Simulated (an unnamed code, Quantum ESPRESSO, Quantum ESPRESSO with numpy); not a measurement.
# TlCl: band edges in two programs, part 2 of 4

Aim: do two plane-wave programs agree on the gap, masses and deformation potentials of TlCl?

Quantum ESPRESSO 7.5 and the unnamed code; DFT LDA, scalar-relativistic, plane waves, PseudoDojo norm-conserving pseudopotentials.

So far, gap on the ground-state mesh (eV): step 2 (ground state, Quantum ESPRESSO) 1.73.

## 3. Bands over the whole zone, Quantum ESPRESSO

Transport needs the bands over the whole zone. They are solved at fixed density on 18×18×18 points, with empty bands.

Input file nscf.in:

```
 &control
  verbosity = 'high'
    calculation='nscf',
    prefix='x',
    outdir='./tmp',
    pseudo_dir='./pseudo',
 /
 &system
  nbnd = 18
    ibrav=0,
    nat=2,
    ntyp=2,
    ecutwfc=62.0,
    occupations='fixed',
 /
 &electrons
  diago_full_acc = .true.
  diago_thr_init = 1.0d-9
    conv_thr=1.0d-12,
    mixing_beta=0.7,
    electron_maxstep=100,
 /
ATOMIC_SPECIES
 Tl    204.3800  Tl.upf
 Cl     35.4500  Cl.upf
CELL_PARAMETERS angstrom
     0.000000000    3.096905610    3.096905610
     3.096905610    0.000000000    3.096905610
     3.096905610    3.096905610    0.000000000
ATOMIC_POSITIONS crystal
 Tl     0.000000000   0.000000000   0.000000000
 Cl     0.500000000   0.500000000   0.500000000
K_POINTS automatic
 18 18 18 0 0 0
```

The run is started by

```
$ OMP_NUM_THREADS=1 mpirun -n 4 pw.x -nk 4 -in nscf.in > nscf.out
```

Output:

```text
[banner, memory and clock lines left out]
Program PWSCF v.7.5

     Atomic positions and unit cell read from directory:
     ./tmp/x.save/

     Message from routine setup:
     using ibrav=0 with symmetry is DISCOURAGED, use correct ibrav instead

     G-vector sticks info

     bravais-lattice index     =            0
     lattice parameter (alat)  =       8.2764  a.u.
     unit-cell volume          =     400.8764 (a.u.)^3
     number of atoms/cell      =            2
     number of atomic types    =            2
     number of electrons       =        20.00
     number of Kohn-Sham states=           18
     kinetic-energy cutoff     =      62.0000  Ry
     charge density cutoff     =     248.0000  Ry
     Exchange-correlation= SLA  PW   NOGX NOGC
                           (   1   4   0   0   0   0   0)

     celldm(1)=   8.276407  celldm(2)=   0.000000  celldm(3)=   0.000000
     celldm(4)=   0.000000  celldm(5)=   0.000000  celldm(6)=   0.000000

     crystal axes: (cart. coord. in units of alat)
               a(1) = (   0.000000   0.707107   0.707107 )
               a(2) = (   0.707107   0.000000   0.707107 )
               a(3) = (   0.707107   0.707107   0.000000 )

     reciprocal axes: (cart. coord. in units 2 pi/alat)
               b(1) = ( -0.707107  0.707107  0.707107 )
               b(2) = (  0.707107 -0.707107  0.707107 )
               b(3) = (  0.707107  0.707107 -0.707107 )

     PseudoPot. # 1 for Tl read from file:
     ./pseudo/Tl.upf
     Pseudo is Norm-conserving + core correction, Zval = 13.0
     Using radial grid of 1936 points,  6 beta functions with:
                l(1) =   0
                l(2) =   0
                l(3) =   1
                l(4) =   1
                l(5) =   2
                l(6) =   2

     PseudoPot. # 2 for Cl read from file:
     ./pseudo/Cl.upf
     Pseudo is Norm-conserving + core correction, Zval =  7.0
     Using radial grid of 1016 points,  6 beta functions with:
                l(1) =   0
                l(2) =   0
                l(3) =   1
                l(4) =   1
                l(5) =   2
                l(6) =   2

     atomic species   valence    mass     pseudopotential
     Tl               13.00   204.38000     Tl( 1.00)
     Cl                7.00    35.45000     Cl( 1.00)

     48 Sym. Ops., with inversion, found

   Cartesian axes

     site n.     atom                  positions (alat units)
         1        Tl     tau(   1) = (   0.0000000   0.0000000   0.0000000  )
         2        Cl     tau(   2) = (   0.7071068   0.7071068   0.7071068  )

   Crystallographic axes

     site n.     atom                  positions (cryst. coord.)
         1        Tl     tau(   1) = (  0.0000000  0.0000000  0.0000000  )
         2        Cl     tau(   2) = (  0.5000000  0.5000000  0.5000000  )

     number of k points=   195
                       cart. coord. in units 2pi/alat
        k(    1) = (   0.0000000   0.0000000   0.0000000), wk =   0.0003429
        k(    2) = (   0.0392837   0.0392837  -0.0392837), wk =   0.0027435
        k(    3) = (   0.0785674   0.0785674  -0.0785674), wk =   0.0027435
        k(    4) = (   0.1178511   0.1178511  -0.1178511), wk =   0.0027435
        k(    5) = (   0.1571348   0.1571348  -0.1571348), wk =   0.0027435
        k(    6) = (   0.1964186   0.1964186  -0.1964186), wk =   0.0027435
        [...]

                       cryst. coord.
        k(    1) = (   0.0000000   0.0000000   0.0000000), wk =   0.0003429
        k(    2) = (  -0.0000000  -0.0000000   0.0555556), wk =   0.0027435
        k(    3) = (  -0.0000000  -0.0000000   0.1111111), wk =   0.0027435
        k(    4) = (   0.0000000   0.0000000   0.1666667), wk =   0.0027435
        k(    5) = (  -0.0000000  -0.0000000   0.2222222), wk =   0.0027435
        k(    6) = (  -0.0000000  -0.0000000   0.2777778), wk =   0.0027435
        [...]

     Dense  grid:    26469 G-vectors     FFT dimensions: (  45,  45,  45)

     The potential is recalculated from file :
     ./tmp/x.save/charge-density

     Starting wfcs are   13 randomized atomic wfcs +    5 random wfcs

     Band Structure Calculation
     Davidson diagonalization with overlap

     Computing kpt #:     1  of    49 on this pool

     Computing kpt #:     2  of    49 on this pool

     Computing kpt #:     3  of    49 on this pool

     Computing kpt #:     4  of    49 on this pool

     Computing kpt #:     5  of    49 on this pool

     Computing kpt #:     6  of    49 on this pool

     Computing kpt #:     7  of    49 on this pool

     Computing kpt #:     8  of    49 on this pool

     Computing kpt #:     9  of    49 on this pool

     Computing kpt #:    10  of    49 on this pool

     Computing kpt #:    11  of    49 on this pool

     Computing kpt #:    12  of    49 on this pool

     Computing kpt #:    13  of    49 on this pool

     Computing kpt #:    14  of    49 on this pool

     Computing kpt #:    15  of    49 on this pool

     Computing kpt #:    16  of    49 on this pool

[...]
Computing kpt #:    42  of    49 on this pool

     Computing kpt #:    43  of    49 on this pool

     Computing kpt #:    44  of    49 on this pool

     Computing kpt #:    45  of    49 on this pool

     Computing kpt #:    46  of    49 on this pool

     Computing kpt #:    47  of    49 on this pool

     Computing kpt #:    48  of    49 on this pool

     Computing kpt #:    49  of    49 on this pool

     ethr =  1.00E-09,  avg # of iterations = 34.7

     End of band structure calculation

          k = 0.0000 0.0000 0.0000 (  3287 PWs)   bands (ev):

    -9.4031  -4.8710  -4.8710  -4.8710  -4.8553  -4.8553   0.6568   2.6670
     2.6670   2.6670  12.1061  12.1061  12.1061  13.5421  13.5421  13.5421
    15.1537  15.2321

          k = 0.0393 0.0393-0.0393 (  3326 PWs)   bands (ev):

    -9.3956  -4.8711  -4.8698  -4.8698  -4.8567  -4.8567   0.5812   2.6740
     2.6740   2.7586  11.7071  11.9395  11.9395  13.5473  13.6308  13.6308
    15.4205  15.5435

          k = 0.0786 0.0786-0.0786 (  3323 PWs)   bands (ev):

    -9.3739  -4.8716  -4.8699  -4.8699  -4.8575  -4.8575   0.3910   2.6946
     2.6946   2.9966  10.9225  11.5529  11.5529  13.4582  13.8357  13.8357
    15.9660  16.4116

          k = 0.1179 0.1179-0.1179 (  3317 PWs)   bands (ev):

    -9.3403  -4.8774  -4.8774  -4.8726  -4.8511  -4.8511   0.1500   2.7267
     2.7267   3.3175  10.0844  11.0951  11.0951  13.3663  14.1065  14.1065
    16.6581  17.1251

     [... levels at further points cut ...]
          k =-0.7071 0.3143-0.0000 (  3292 PWs)   bands (ev):

    -9.1534  -4.8732  -4.8636  -4.8409  -4.7817  -4.7044   0.3257   1.5119
     1.6807   3.8742   9.2166   9.8883   9.9276  14.2017  15.1538  17.4809
    18.1100  18.9786

     highest occupied, lowest unoccupied level (ev):     5.1217    6.8515

     XML data file, pseudopotentials, collected wavefunctions
```

This step gave:

```
gap on the band mesh : 1.730 eV
```

## 4. Effective masses, Quantum ESPRESSO

The curvature is taken from levels at small steps around each extremum, in 13 directions and at two step lengths.

bands.in, as its differences from nscf.in of step 3:

```diff
@@ -2,3 +2,3 @@
   verbosity = 'high'
-    calculation='nscf',
+    calculation='bands',
     prefix='x',
@@ -32,3 +32,12 @@
  Cl     0.500000000   0.500000000   0.500000000
-K_POINTS automatic
- 18 18 18 0 0 0
+K_POINTS crystal
+ 106
+   0.000000000  0.000000000 -0.500000000 1
+   0.000000000  0.019715513 -0.480284487 1
+   0.019715513  0.000000000 -0.480284487 1
+   0.019715513  0.019715513 -0.500000000 1
+   0.013940973  0.013940973 -0.472118053 1
+  -0.013940973  0.013940973 -0.500000000 1
+   0.013940973  0.027881947 -0.486059027 1
+  -0.013940973  0.000000000 -0.486059027 1
+      [... 98 more points cut here ...]
```

The run is started by

```
$ OMP_NUM_THREADS=1 mpirun -n 4 pw.x -nk 4 -in bands.in > bands.out
```

Output:

```text
[banner, memory and clock lines left out]
Program PWSCF v.7.5

     Atomic positions and unit cell read from directory:
     ./tmp/x.save/

     Message from routine setup:
     using ibrav=0 with symmetry is DISCOURAGED, use correct ibrav instead

     G-vector sticks info

     bravais-lattice index     =            0
     lattice parameter (alat)  =       8.2764  a.u.
     unit-cell volume          =     400.8764 (a.u.)^3
     number of atoms/cell      =            2
     number of atomic types    =            2
     number of electrons       =        20.00
     number of Kohn-Sham states=           18
     kinetic-energy cutoff     =      62.0000  Ry
     charge density cutoff     =     248.0000  Ry
     Exchange-correlation= SLA  PW   NOGX NOGC
                           (   1   4   0   0   0   0   0)

     celldm(1)=   8.276407  celldm(2)=   0.000000  celldm(3)=   0.000000
     celldm(4)=   0.000000  celldm(5)=   0.000000  celldm(6)=   0.000000

     crystal axes: (cart. coord. in units of alat)
               a(1) = (   0.000000   0.707107   0.707107 )
               a(2) = (   0.707107   0.000000   0.707107 )
               a(3) = (   0.707107   0.707107   0.000000 )

     reciprocal axes: (cart. coord. in units 2 pi/alat)
               b(1) = ( -0.707107  0.707107  0.707107 )
               b(2) = (  0.707107 -0.707107  0.707107 )
               b(3) = (  0.707107  0.707107 -0.707107 )

     PseudoPot. # 1 for Tl read from file:
     ./pseudo/Tl.upf
     Pseudo is Norm-conserving + core correction, Zval = 13.0
     Using radial grid of 1936 points,  6 beta functions with:
                l(1) =   0
                l(2) =   0
                l(3) =   1
                l(4) =   1
                l(5) =   2
                l(6) =   2

     PseudoPot. # 2 for Cl read from file:
     ./pseudo/Cl.upf
     Pseudo is Norm-conserving + core correction, Zval =  7.0
     Using radial grid of 1016 points,  6 beta functions with:
                l(1) =   0
                l(2) =   0
                l(3) =   1
                l(4) =   1
                l(5) =   2
                l(6) =   2

     atomic species   valence    mass     pseudopotential
     Tl               13.00   204.38000     Tl( 1.00)
     Cl                7.00    35.45000     Cl( 1.00)

     48 Sym. Ops., with inversion, found

   Cartesian axes

     site n.     atom                  positions (alat units)
         1        Tl     tau(   1) = (   0.0000000   0.0000000   0.0000000  )
         2        Cl     tau(   2) = (   0.7071068   0.7071068   0.7071068  )

   Crystallographic axes

     site n.     atom                  positions (cryst. coord.)
         1        Tl     tau(   1) = (  0.0000000  0.0000000  0.0000000  )
         2        Cl     tau(   2) = (  0.5000000  0.5000000  0.5000000  )

     number of k points=   106
                       cart. coord. in units 2pi/alat
        k(    1) = (  -0.3535534  -0.3535534   0.3535534), wk =   0.0188679
        k(    2) = (  -0.3256714  -0.3535534   0.3535534), wk =   0.0188679
        k(    3) = (  -0.3535534  -0.3256714   0.3535534), wk =   0.0188679
        k(    4) = (  -0.3535534  -0.3535534   0.3814353), wk =   0.0188679
        k(    5) = (  -0.3338379  -0.3338379   0.3535534), wk =   0.0188679
        k(    6) = (  -0.3338379  -0.3732689   0.3535534), wk =   0.0188679
        [...]

                       cryst. coord.
        k(    1) = (  -0.0000000  -0.0000000  -0.5000000), wk =   0.0188679
        k(    2) = (  -0.0000000   0.0197155  -0.4802845), wk =   0.0188679
        k(    3) = (   0.0197155  -0.0000000  -0.4802845), wk =   0.0188679
        k(    4) = (   0.0197155   0.0197155  -0.5000000), wk =   0.0188679
        k(    5) = (   0.0139410   0.0139410  -0.4721181), wk =   0.0188679
        k(    6) = (  -0.0139410   0.0139410  -0.5000000), wk =   0.0188679
        [...]

     Dense  grid:    26469 G-vectors     FFT dimensions: (  45,  45,  45)

     The potential is recalculated from file :
     ./tmp/x.save/charge-density

     Starting wfcs are   13 randomized atomic wfcs +    5 random wfcs

     Band Structure Calculation
     Davidson diagonalization with overlap

     Computing kpt #:     1  of    27 on this pool

     Computing kpt #:     2  of    27 on this pool

     Computing kpt #:     3  of    27 on this pool

     Computing kpt #:     4  of    27 on this pool

     Computing kpt #:     5  of    27 on this pool

     Computing kpt #:     6  of    27 on this pool

     Computing kpt #:     7  of    27 on this pool

     Computing kpt #:     8  of    27 on this pool

     Computing kpt #:     9  of    27 on this pool

     Computing kpt #:    10  of    27 on this pool

     Computing kpt #:    11  of    27 on this pool

     Computing kpt #:    12  of    27 on this pool

     Computing kpt #:    13  of    27 on this pool

     Computing kpt #:    14  of    27 on this pool

     Computing kpt #:    15  of    27 on this pool

     Computing kpt #:    16  of    27 on this pool

[...]
Computing kpt #:    20  of    27 on this pool

     Computing kpt #:    21  of    27 on this pool

     Computing kpt #:    22  of    27 on this pool

     Computing kpt #:    23  of    27 on this pool

     Computing kpt #:    24  of    27 on this pool

     Computing kpt #:    25  of    27 on this pool

     Computing kpt #:    26  of    27 on this pool

     Computing kpt #:    27  of    27 on this pool

     ethr =  1.00E-09,  avg # of iterations = 46.0

     End of band structure calculation

          k =-0.3536-0.3536 0.3536 (  3316 PWs)   bands (ev):

    -9.1400  -4.9314  -4.9314  -4.8862  -4.8027  -4.8027  -0.7662   2.9247
     2.9247   5.1217   6.8515   9.4447   9.4447  14.2894  16.4824  16.5115
    16.5115  18.2507

          k =-0.3257-0.3536 0.3536 (  3305 PWs)   bands (ev):

    -9.1406  -4.9311  -4.9302  -4.8859  -4.8029  -4.8026  -0.7614   2.9125
     2.9242   5.1044   6.8723   9.4490   9.4569  14.2870  16.4646  16.4720
    16.5231  18.2714

          k =-0.3536-0.3257 0.3536 (  3305 PWs)   bands (ev):

    -9.1406  -4.9311  -4.9302  -4.8859  -4.8029  -4.8026  -0.7614   2.9125
     2.9242   5.1044   6.8723   9.4490   9.4569  14.2870  16.4646  16.4720
    16.5231  18.2714

          k =-0.3536-0.3536 0.3814 (  3305 PWs)   bands (ev):

    -9.1406  -4.9311  -4.9302  -4.8859  -4.8029  -4.8026  -0.7614   2.9125
     2.9242   5.1044   6.8723   9.4490   9.4569  14.2870  16.4646  16.4720
    16.5231  18.2714

     [... levels at further points cut ...]
          k =-0.3214-0.3857 0.3214 (  3299 PWs)   bands (ev):

    -9.1410  -4.9290  -4.9272  -4.8848  -4.8032  -4.8024  -0.7473   2.8811
     2.9049   5.0557   6.9271   9.4704   9.4828  14.3044  16.3084  16.5258
    16.5278  18.2519

     XML data file, pseudopotentials, collected wavefunctions
```

This step gave:

```yaml
gap: 1.730 eV
least_direct_gap_at_the_extrema: 1.730 eV
```

Principal masses from central differences at 0.008 and 0.03 1/Å; none where several bands meet, where no mass tensor could be fitted or where the gap at the point is too small for a parabola; 0.04 and 0.08 1/Å away from Γ, extrapolated to zero step, since the plane-wave count jumps with k. Band extrema:

```csv
band,point,k1,k2,k3,valleys in the zone,degeneracy,E - E_VBM (eV),direct gap there (eV),m1 (m_e),m2 (m_e),m3 (m_e),DOS mass of one valley (m_e),conductivity mass (m_e),non-parabolicity (1/eV)
conduction,L,0,0,-0.5,4,1,1.73,1.73,0.228,0.334,0.334,0.294,0.289,-
valence,L,0,0,-0.5,4,1,0,1.73,0.302,0.372,0.372,0.347,0.345,-
```

Cartesian directions of the cell. Directional masses, by row:

```csv
band,point,branch from the edge,offset from the edge (eV),m along 100 (m_e),m along 010 (m_e),m along 001 (m_e),m along 110 (m_e),m along 101 (m_e),m along 011 (m_e),m along 111 (m_e)
conduction,L,1,0,0.289,0.289,0.289,0.254,0.333,0.333,0.317
valence,L,1,0,0.346,0.346,0.346,0.322,0.372,0.372,0.362
```

The refined gap is 1.730 eV, within a few meV of the value on the ground-state mesh. Spin–orbit coupling is left out, and with these heavy atoms it can move the edges and change the masses.

## 5. Transport from the interpolated bands, Quantum ESPRESSO

Boltzmann transport with one relaxation time: doping only moves the chemical potential, and τ drops out of the Seebeck and Hall coefficients.

This step: DFT LDA, scalar-relativistic, plane waves, PseudoDojo norm-conserving pseudopotentials (Quantum ESPRESSO with numpy post-processing).

Numbers from this step:

```yaml
hole_density_of_states_mass_at_300_k: 0.913 m_e, all valleys
electron_density_of_states_mass_at_300_k: 0.754 m_e, all valleys; rough where light
gap_used: 1.730 eV
```

Mean of the diagonal. Table of Seebeck coefficient by n-type doping:

```csv
n-type doping (cm^-3),300 K (μV/K),600 K (μV/K),900 K (μV/K)
1.0e17,-655,-749,-805
1.0e18,-457,-551,-607
3.0e18,-364,-456,-512
1.0e19,-263,-354,-409
3.0e19,-178,-263,-317
1.0e20,-100,-170,-220
3.0e20,-53.2,-101,-142
1.0e21,-26.6,-53.2,-79.2
```

Mean of the diagonal. The Seebeck coefficient by p-type doping:

```csv
p-type doping (cm^-3),300 K (μV/K),600 K (μV/K),900 K (μV/K)
1.0e17,679,774,835
1.0e18,481,576,638
3.0e18,387,482,543
1.0e19,286,379,440
3.0e19,198,287,347
1.0e20,116,193,249
3.0e20,64,121,170
1.0e21,34.1,69.8,106
```

Settings: bands on 18×18×18 points, 1247 star functions (5 a point), sums on 108×108×108; no shift of the gap.

The thermal density-of-states mass of electrons, 0.75 mₑ, agrees with 0.74 mₑ from the curvature and the valley count.

## 6. Deformation potentials, Quantum ESPRESSO

Levels of different cells share no zero. Differences between bands need none; single edges are taken against the potential at the nuclei.

This step gave:

| Item | Value |
| --- | --- |
| bulk modulus | 29.6 GPa |
| conduction volume potential | -0.037 eV, from the electrostatic potential at the nuclei |
| valence volume potential | -4.366 eV, from the electrostatic potential at the nuclei |
| C11 | 66.8 GPa |
| C12 | 10.8 GPa |
| C44 | 2.8 GPa |
| Ξu of the L valleys | 3.938 eV, Herring-Vogt Xi_u of that conduction valley |
| effective acoustic potentials | 2.98 eV, electrons, as the scattering model takes them: the volume part, with a shear part where a uniaxial potential or b and d were obtained; below cubic symmetry the r.m.s. over the strain directions that were run, each counted once |
| volume deformation potential of the gap | 4.329 eV, dE_gap/dlnV |
| pressure coefficient of the gap | -146.4 meV/GPa |

Central differences at +-0.01; hydro per unit volume strain; trig: xy = yz = xz; mean over a degenerate set; potential at the nuclei: smooth potential under a Gaussian of 0.2 Å, mean over atoms; neither reference gives absolute potentials. Deformation, by row:

```csv
strain,band,point,kx (Å⁻¹),ky (Å⁻¹),kz (Å⁻¹),"dE/d(strain), from the electrostatic potential at the nuclei (eV)",the same from the deepest semicore band (eV),lowest branch less the mean (eV),highest branch less the mean (eV)
hydro,conduction,L,0.507,-0.507,0.507,-0.037,-,-,-
hydro,valence,L,0.507,-0.507,0.507,-4.366,-,-,-
zz,conduction,L,0.507,-0.507,0.507,-0.034,-,-,-
zz,valence,L,0.507,-0.507,0.507,-4.369,-,-,-
trig,conduction,L,0.507,-0.507,0.507,-2.636,-,-,-
trig,conduction,L,-0.507,-0.507,-0.507,7.865,-,-,-
trig,valence,L,0.507,-0.507,0.507,-1.436,-,-,-
trig,valence,L,-0.507,-0.507,-0.507,4.303,-,-,-
```

One per cent more volume, by uniform scaling, moves the gap of 1.73 eV by +43 meV.

(Part 2 of 4 ends here.)

[Launcher and loader lines and one remark on files are left out of these logs.]

[Logs are printed without paths, hosts, clocks, repeated set-up lines and the standing remarks that a program may print on its own settings, such as how far it seeks lower states.]

[Hosts, paths, dates, database ids (printed as entryN), source tags and the programs' standing remarks are cut or masked in the printed files.]
